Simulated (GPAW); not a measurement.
# Se on a S site in NaTiS2: the Se K absorption edge, part 3 of 3

Aim: near-edge spectra at the defect, next to it and farther off in Se on a S site in NaTiS2.

GPAW 26.7.0; X-ray absorption from dipole matrix elements to empty bands, plane-wave PAW PBE.

So far. Step 5 (Spectrum with XCH, Se atom 5): Main maxima below 25 eV (height): 2.0 eV (0.78), 8.2 eV (1.40) and 21.0 eV (1.08). A K edge sees empty p states; the first features are Se p mixed into the empty d states of the Ti neighbours, and the broad ones above probably into the cations' higher empty bands.

## 7. Spectrum with XCH, Ti atom 3

The holes are 6.9 Å apart. The excited electron is kept in the cell, where it fills the lowest empty states and screens the hole. After the field has converged, empty bands are computed with the density fixed and the dipole matrix elements are summed.

The absorber has 1 S at 2.45 Å, 2 S at 2.46 Å, 2 S at 2.48 Å and 1 Se at 2.57 Å (distorted octahedral; 2.6 Å from the defect atom).

xas.py

```python
import numpy as np
from ase import Atoms
from ase.parallel import parprint, paropen
from gpaw import GPAW, PW, FermiDirac, Mixer, MixerDif, setup_paths
from gpaw.test import gen
setup_paths.insert(0, '.')
gen('Ti', name='fch1s', xcname='PBE', corehole=(1, 0, 1), write_xml=True)
from gpaw.mpi import world
world.barrier()

atoms = Atoms('Ti4SeS7Na4',
    cell=[[-3.469, 6.00848425, 0],
     [-3.469, -6.00848425, 0],
     [0, 4.00565617, 6.86]],
    scaled_positions=[[0.0007609, 0.9992391, 0.9977185],
     [0.9919841, 0.4940871, 0.9961883],
     [0.5059132, 0.4940868, 0.9961889],
     [0.5059129, 0.0080159, 0.9961883],
     [0.2596208, 0.7403792, 0.2211383],
     [0.262847, 0.2367733, 0.210698],
     [0.7632277, 0.2367723, 0.2106981],
     [0.7632267, 0.737153, 0.210698],
     [0.7399134, 0.2600866, 0.7802599],
     [0.7365218, 0.7622955, 0.7880711],
     [0.2377044, 0.7622956, 0.7880712],
     [0.2377045, 0.2634782, 0.7880711],
     [0.5000504, 0.4999496, 0.4998492],
     [0.5029515, 0.0040053, 0.5050595],
     [0.9959942, 0.0040058, 0.5050597],
     [0.9959947, 0.4970485, 0.5050595]],
    pbc=True)
atoms.calc = calc = GPAW(legacy_gpaw=True, mode=PW(400, force_complex_dtype=True), xc='PBE', setups={2: 'fch1s'},
    kpts={'size': (3, 3, 3), 'gamma': True}, occupations=FermiDirac(0.1),
    charge=-1, mixer=Mixer(0.1, 5, 50), maxiter=150,
    convergence={'density': 0.0001, 'eigenstates': 1e-6}, txt='scf.txt')
energy = atoms.get_potential_energy() + calc.get_reference_energy()
ef = calc.get_fermi_level()
out = dict(energy=energy, fermi=ef, forces=atoms.get_forces().tolist())
parprint(f'all-electron energy {energy:.4f} eV, Fermi level {ef:.4f} eV')
ev = np.array([[calc.get_eigenvalues(k, s) for k in range(len(calc.get_ibz_k_points()))] for s in range(calc.get_number_of_spins())])
out['homo'], out['lumo'], out['counts'] = ev[ev < ef].max(), ev[ev > ef].min(), sorted(set((ev < ef).sum((0, 2)).tolist()))
out['filled'] = (ev[:, 0] < ef).sum(1).tolist()

from ase.units import Ha
from gpaw.xas import dipole_matrix_elements
nb = int(calc.get_number_of_electrons() / 2) + 155
top, nb = nb, nb + 8 + nb // 12
nscf = calc.fixed_density(kpts={'size': (4, 4, 4), 'gamma': True}, nbands=nb,
    convergence={'bands': top, 'eigenstates': 5e-3}, maxiter=60, txt='nscf.txt')
cell = atoms.cell.array
ops = [cell.T @ U.T @ np.linalg.inv(cell.T) for U in nscf.wfs.kd.symmetry.op_scc]
E = np.arange(-6, 28, 0.1)
fwhm = np.interp(E, [4, 25], [0.94, 3.5])
Y, X, zero, highest = 0, 0, 1e9, 1e9
for spin in range(nscf.get_number_of_spins()):
    wfs = nscf.wfs
    mine = wfs.bd.get_slice()  # this rank's bands
    A = dipole_matrix_elements(wfs.setups[2])
    eps = np.zeros((wfs.kd.nibzkpts, nb))
    d = np.zeros((3, A.shape[1], wfs.kd.nibzkpts, nb), complex)
    for kpt in wfs.kpt_u:
        if kpt.s == spin and 2 in kpt.P_ani:
            eps[kpt.k, mine] = kpt.eps_n * Ha
            d[:, :, kpt.k, mine] = (kpt.weight * wfs.nspins / 2) ** 0.5 * np.inner(A, kpt.P_ani[2])
    world.sum(eps)
    world.sum(d)
    T = np.einsum('amkn,bmkn->abkn', d, d.conj()).real
    T = sum(np.einsum('ai,ijkn,bj->abkn', R, T, R) for R in ops) / len(ops)
    empty = eps > ef
    zero, highest = min(zero, eps[empty].min()), min(highest, eps[:, top - 1].min())
    lines = [(eps, T, empty)] if spin == 0 else lines + [(eps, T, empty)]
for eps, T, empty in lines:
    f = np.einsum('aakn->akn', T).reshape(3, -1)
    x = eps.ravel() - zero
    w = np.interp(x, E, fwhm) / 2.35482
    g = np.exp(-0.5 * ((E[:, None] - x) / w) ** 2) / (w * (2 * np.pi) ** 0.5)
    Y = Y + (f * empty.ravel()) @ g.T
    X = X + (f * ~empty.ravel()) @ g.T
out.update(E=E.round(2).tolist(), xas=Y.tolist(), xes=X.tolist(), zero=zero, valid=highest - zero, nk=len(eps), nb=nb)
for i in range(0, len(E), 10):
    parprint(f'{E[i]:7.2f}', *(f'{v:10.3e}' for v in Y[:, i]))
import json
with paropen('out.json', 'w') as f:
    json.dump(out, f)
```

Started as:

```bash
OMP_NUM_THREADS=1 mpirun -n 4 gpaw python xas.py
```

Numbers of over 12 decimals in the logs are rounded to 6 here.

Output:

```text
Input parameters:
  charge: -1
  convergence: {density: 0.0001,
                eigenstates: 1e-06}
  kpts: {gamma: True,
         size: (3, 3, 3)}
  maxiter: 150
  mixer: {backend: pulay,
          beta: 0.1,
          method: separate,
          nmaxold: 5,
          weight: 50}
  mode: {ecut: 400.0,
         force_complex_dtype: True,
         name: pw}
  occupations: {fixmagmom: False,
[...]
*d    :     0.343888
--------------------------------

Diagonalizing with gridspacing h=0.050

state   all-electron     PAW
-------------------------------
3s:      -2.998602    -2.998884
3p:      -2.109826    -2.110472
3d:      -0.656112    -0.656704
*f:                   -0.028297
-------------------------------
all-electron energy -247778.2905 eV, Fermi level 6.4922 eV
[...]
26.00  5.357e-07  4.689e-07  4.169e-07
  27.00  6.094e-07  5.430e-07  4.655e-07
[key lines of the parts left out:]
Converged after 21 iterations.
Dipole moment: (-0.000000, 5.453524, 3.349272) |e|*Ang
Free energy:    -96.711977
Fermi level: 6.49220
```

Elapsed: 2.6 min, on 4 MPI ranks of Intel Xeon Platinum 8375C at 2.90GHz (Ice Lake), shared host; peak memory 0.57 GiB; 11 min of CPU time.

The Ti K spectrum, Ti atom 3, excited-electron core hole (neutral cell) (energy from the lowest empty level; intensity scaled to a mean of 1 over the first 20 eV):

```tsv
E (eV)	isotropic	ε ∥ x	ε ∥ y	ε ∥ z
-2.0	0.00	0.00	0.00	0.00
-1.4	0.00	0.00	0.00	0.00
-0.8	0.00	0.00	0.00	0.00
-0.2	0.01	0.01	0.01	0.00
0.4	0.05	0.07	0.06	0.02
1.0	0.10	0.13	0.11	0.04
1.6	0.10	0.10	0.10	0.10
2.2	0.07	0.06	0.07	0.07
2.8	0.05	0.06	0.07	0.03
3.4	0.10	0.14	0.15	0.01
4.0	0.38	0.53	0.55	0.07
4.6	0.68	0.84	0.92	0.28
5.2	0.64	0.57	0.68	0.67
5.8	0.82	0.58	0.59	1.29
6.4	1.23	0.97	0.95	1.77
7.0	1.63	1.55	1.54	1.79
7.6	1.93	2.17	2.13	1.48
8.2	2.05	2.42	2.35	1.36
8.8	1.95	2.27	2.22	1.35
9.4	1.56	1.67	1.71	1.30
10.0	1.17	1.05	1.13	1.31
10.6	0.94	0.73	0.78	1.30
11.2	0.84	0.62	0.65	1.25
11.8	0.82	0.64	0.64	1.18
12.4	0.85	0.74	0.72	1.08
13.0	0.89	0.86	0.83	0.98
13.6	0.92	0.92	0.90	0.92
14.2	0.95	0.97	0.96	0.92
14.8	1.02	1.04	1.06	0.97
15.4	1.14	1.16	1.20	1.05
16.0	1.27	1.29	1.38	1.15
16.6	1.40	1.40	1.54	1.26
17.2	1.49	1.47	1.64	1.37
17.8	1.54	1.50	1.66	1.46
18.4	1.54	1.49	1.60	1.53
19.0	1.51	1.45	1.51	1.56
19.6	1.46	1.39	1.42	1.56
20.2	1.38	1.33	1.33	1.49
20.8	1.28	1.24	1.22	1.36
21.4	1.14	1.12	1.09	1.22
22.0	1.01	1.00	0.95	1.08
22.6	0.90	0.90	0.85	0.97
23.2	0.85	0.86	0.79	0.89
23.8	0.84	0.88	0.79	0.85
24.4	0.87	0.95	0.83	0.84
25.0	0.94	1.04	0.91	0.86
25.6	1.02	1.14	1.00	0.91
26.2	1.11	1.26	1.10	0.97
26.8	1.20	1.36	1.20	1.04
```

Main maxima below 26 eV (height): 1.3 eV (0.10), 4.7 eV (0.69), 8.3 eV (2.05) and 18.1 eV (1.54). A K edge sees empty p states. The first eV above the zero hold little dipole weight, as the lowest empty bands are of d character; the main edge, of 4p character, rises through 0.6 near 4 eV above the zero.

The total-energy difference is 4984.03 eV. One term is added: -22.82 eV, since the hole is spin-paired here and a spin-polarised one costs that much less in the free atom (computed apart). The photon energy is then 4961.21 eV. The tabulated edge of the element is 4966 eV. The functional leaves an error of a few eV in such absolute values.

## 8. Spectrum with XCH, Ti atom 1

The holes are 6.9 Å apart. The excited electron is kept in the cell, where it fills the lowest empty states and screens the hole. After the field has converged, empty bands are computed with the density fixed and the dipole matrix elements are summed.

The absorber has 3 S at 2.47 Å and 3 S at 2.48 Å (octahedral; 4.3 Å from the defect atom).

Changes to xas.py since step 7:

```diff
@@ -31,3 +31,3 @@
     pbc=True)
-atoms.calc = calc = GPAW(legacy_gpaw=True, mode=PW(400, force_complex_dtype=True), xc='PBE', setups={2: 'fch1s'},
+atoms.calc = calc = GPAW(legacy_gpaw=True, mode=PW(400, force_complex_dtype=True), xc='PBE', setups={0: 'fch1s'},
     kpts={'size': (3, 3, 3), 'gamma': True}, occupations=FermiDirac(0.1),
@@ -57,3 +57,3 @@
     mine = wfs.bd.get_slice()  # this rank's bands
-    A = dipole_matrix_elements(wfs.setups[2])
+    A = dipole_matrix_elements(wfs.setups[0])
     eps = np.zeros((wfs.kd.nibzkpts, nb))
@@ -61,5 +61,5 @@
     for kpt in wfs.kpt_u:
-        if kpt.s == spin and 2 in kpt.P_ani:
+        if kpt.s == spin and 0 in kpt.P_ani:
             eps[kpt.k, mine] = kpt.eps_n * Ha
-            d[:, :, kpt.k, mine] = (kpt.weight * wfs.nspins / 2) ** 0.5 * np.inner(A, kpt.P_ani[2])
+            d[:, :, kpt.k, mine] = (kpt.weight * wfs.nspins / 2) ** 0.5 * np.inner(A, kpt.P_ani[0])
     world.sum(eps)
```

Output:

```text
Input parameters:
  charge: -1
  convergence: {density: 0.0001,
                eigenstates: 1e-06}
  kpts: {gamma: True,
         size: (3, 3, 3)}
  maxiter: 150
  mixer: {backend: pulay,
          beta: 0.1,
          method: separate,
          nmaxold: 5,
          weight: 50}
  mode: {ecut: 400.0,
         force_complex_dtype: True,
         name: pw}
  occupations: {fixmagmom: False,
[...]
*d    :     0.343888
--------------------------------

Diagonalizing with gridspacing h=0.050

state   all-electron     PAW
-------------------------------
3s:      -2.998602    -2.998884
3p:      -2.109826    -2.110472
3d:      -0.656112    -0.656704
*f:                   -0.028297
-------------------------------
all-electron energy -247778.2318 eV, Fermi level 6.4920 eV
[...]
26.00  5.386e-07  5.386e-07  4.270e-07
  27.00  6.040e-07  6.041e-07  4.706e-07
[key lines of the parts left out:]
Converged after 20 iterations.
Dipole moment: (-0.000000, 5.515742, 3.375644) |e|*Ang
Free energy:    -96.655136
Fermi level: 6.49196
```

It took 2.7 min on 4 MPI ranks; peak memory 0.56 GiB; 11 min of CPU time.

The Ti K spectrum, Ti atom 1, excited-electron core hole (neutral cell) (energy from the lowest empty level; intensity scaled to a mean of 1 over the first 20 eV):

```tsv
E (eV)	isotropic	ε ∥ x	ε ∥ z
-2.0	0.00	0.00	0.00
-1.4	0.00	0.00	0.00
-0.8	0.00	0.00	0.00
-0.2	0.01	0.01	0.00
0.4	0.05	0.07	0.01
1.0	0.10	0.13	0.04
1.6	0.09	0.09	0.09
2.2	0.06	0.06	0.06
2.8	0.04	0.06	0.02
3.4	0.11	0.16	0.01
4.0	0.41	0.58	0.07
4.6	0.65	0.83	0.28
5.2	0.61	0.56	0.70
5.8	0.85	0.59	1.37
6.4	1.26	0.98	1.81
7.0	1.63	1.56	1.77
7.6	1.95	2.21	1.43
8.2	2.10	2.47	1.36
8.8	1.96	2.26	1.36
9.4	1.52	1.63	1.31
10.0	1.12	1.01	1.35
10.6	0.91	0.69	1.34
11.2	0.81	0.59	1.27
11.8	0.80	0.61	1.19
12.4	0.84	0.73	1.06
13.0	0.88	0.86	0.92
13.6	0.90	0.93	0.85
14.2	0.95	0.98	0.88
14.8	1.04	1.07	0.97
15.4	1.17	1.22	1.08
16.0	1.31	1.37	1.19
16.6	1.43	1.50	1.29
17.2	1.50	1.57	1.37
17.8	1.53	1.57	1.45
18.4	1.53	1.53	1.52
19.0	1.50	1.46	1.56
19.6	1.45	1.39	1.55
20.2	1.37	1.32	1.48
20.8	1.27	1.22	1.36
21.4	1.14	1.10	1.22
22.0	1.01	0.97	1.09
22.6	0.92	0.88	0.99
23.2	0.87	0.84	0.93
23.8	0.88	0.87	0.89
24.4	0.93	0.95	0.88
25.0	1.00	1.05	0.90
25.6	1.09	1.16	0.94
26.2	1.18	1.27	1.00
26.8	1.26	1.36	1.06
```

Main maxima below 26 eV (height): 1.1 eV (0.10), 8.3 eV (2.10) and 18.0 eV (1.53). 

The total-energy difference is 4984.09 eV. With the free-atom term of -22.82 eV for this edge, the photon energy is 4961.27 eV.

## 9. Site by site

```tsv
atom	surroundings	onset shift (eV)	energy of the highest intensity below 24 eV
3	1 S at 2.45 Å, 2 S at 2.46 Å, 2 S at 2.48 Å and 1 Se at 2.57 Å (distorted octahedral; 2.6 Å from the defect atom)	+0.00	8.3
1	3 S at 2.47 Å and 3 S at 2.48 Å (octahedral; 4.3 Å from the defect atom)	+0.06	8.3
```

On one energy scale, from the first site's zero:

```tsv
E (eV)	atom 3	atom 1
-2.0	0.00	0.00
-1.0	0.00	0.00
0.0	0.02	0.01
1.0	0.10	0.10
2.0	0.08	0.07
3.0	0.05	0.05
4.0	0.38	0.37
5.0	0.67	0.62
6.0	0.95	0.95
7.0	1.63	1.59
8.0	2.02	2.06
9.0	1.84	1.87
10.0	1.17	1.15
11.0	0.86	0.84
12.0	0.82	0.81
13.0	0.89	0.87
14.0	0.94	0.93
15.0	1.06	1.07
16.0	1.27	1.30
17.0	1.47	1.48
18.0	1.54	1.53
19.0	1.51	1.50
20.0	1.41	1.41
21.0	1.23	1.24
22.0	1.01	1.02
23.0	0.86	0.88
24.0	0.85	0.89
25.0	0.94	0.99
26.0	1.08	1.14
```

## 10. What came out

```yaml
absorber_and_edge: Se K, atom 5 of the ground-state input (counted from 1)
surroundings: 3 Ti at 2.57 Å and 3 Na at 2.81 Å (distorted octahedral; the defect atom itself)
highest_intensity_below_24_ev: 8.2 eV above the zero, height 1.40
```

What this shows: The Se K edge of atom 5, with 3 Ti at 2.57 Å and 3 Na at 2.81 Å (distorted octahedral; the defect atom itself), has its highest intensity of the first 24 eV at 8.2 eV above the zero, 1.4 times the mean level of the first 20 eV (Gaussian full width 2.33 eV up to 4 eV, rising linearly to 3.5 eV at 25 eV). The Ti K spectra of the 2 sites differ in shape by up to 2 % r.m.s. after the best shift, and their zeros spread over 0.06 eV. At the Se K edge of atom 5 polarisation matters most near 4.2 eV, where the curves differ by 0.9 on this scale. The script folds with a Gaussian, whereas the core hole's own line is a Lorentzian, so the onset is too steep and the first peak too high. The cell shows no gap over 0.35 eV; the host's own band filling, the defect's levels or the functional may be the cause. In so small a cell the defects form an ordered array, and no site is far from one. Lifetime broadening is put in by hand, and intensities beyond about 20 eV depend on it and on the partial waves.

[Banner, clock and machine lines of the logs are left out without a mark of their own.]

[Logs are printed without paths, hosts, clocks, repeated set-up lines and the standing remarks that a program may print on its own settings, such as how far it seeks lower states.]

[Hosts, paths, dates, database ids (printed as entryN), source tags and the programs' standing remarks are cut or masked in the printed files.]

[Lists of maxima count a maximum above −3 eV only where it reaches 4 % of the highest in the window and stands out from its surroundings by 2 % of it (1.5 % where it reaches 55 %); shoulders and weaker maxima are passed over, and of the rest the first, up to two pre-edge ones and the few strongest are named.]
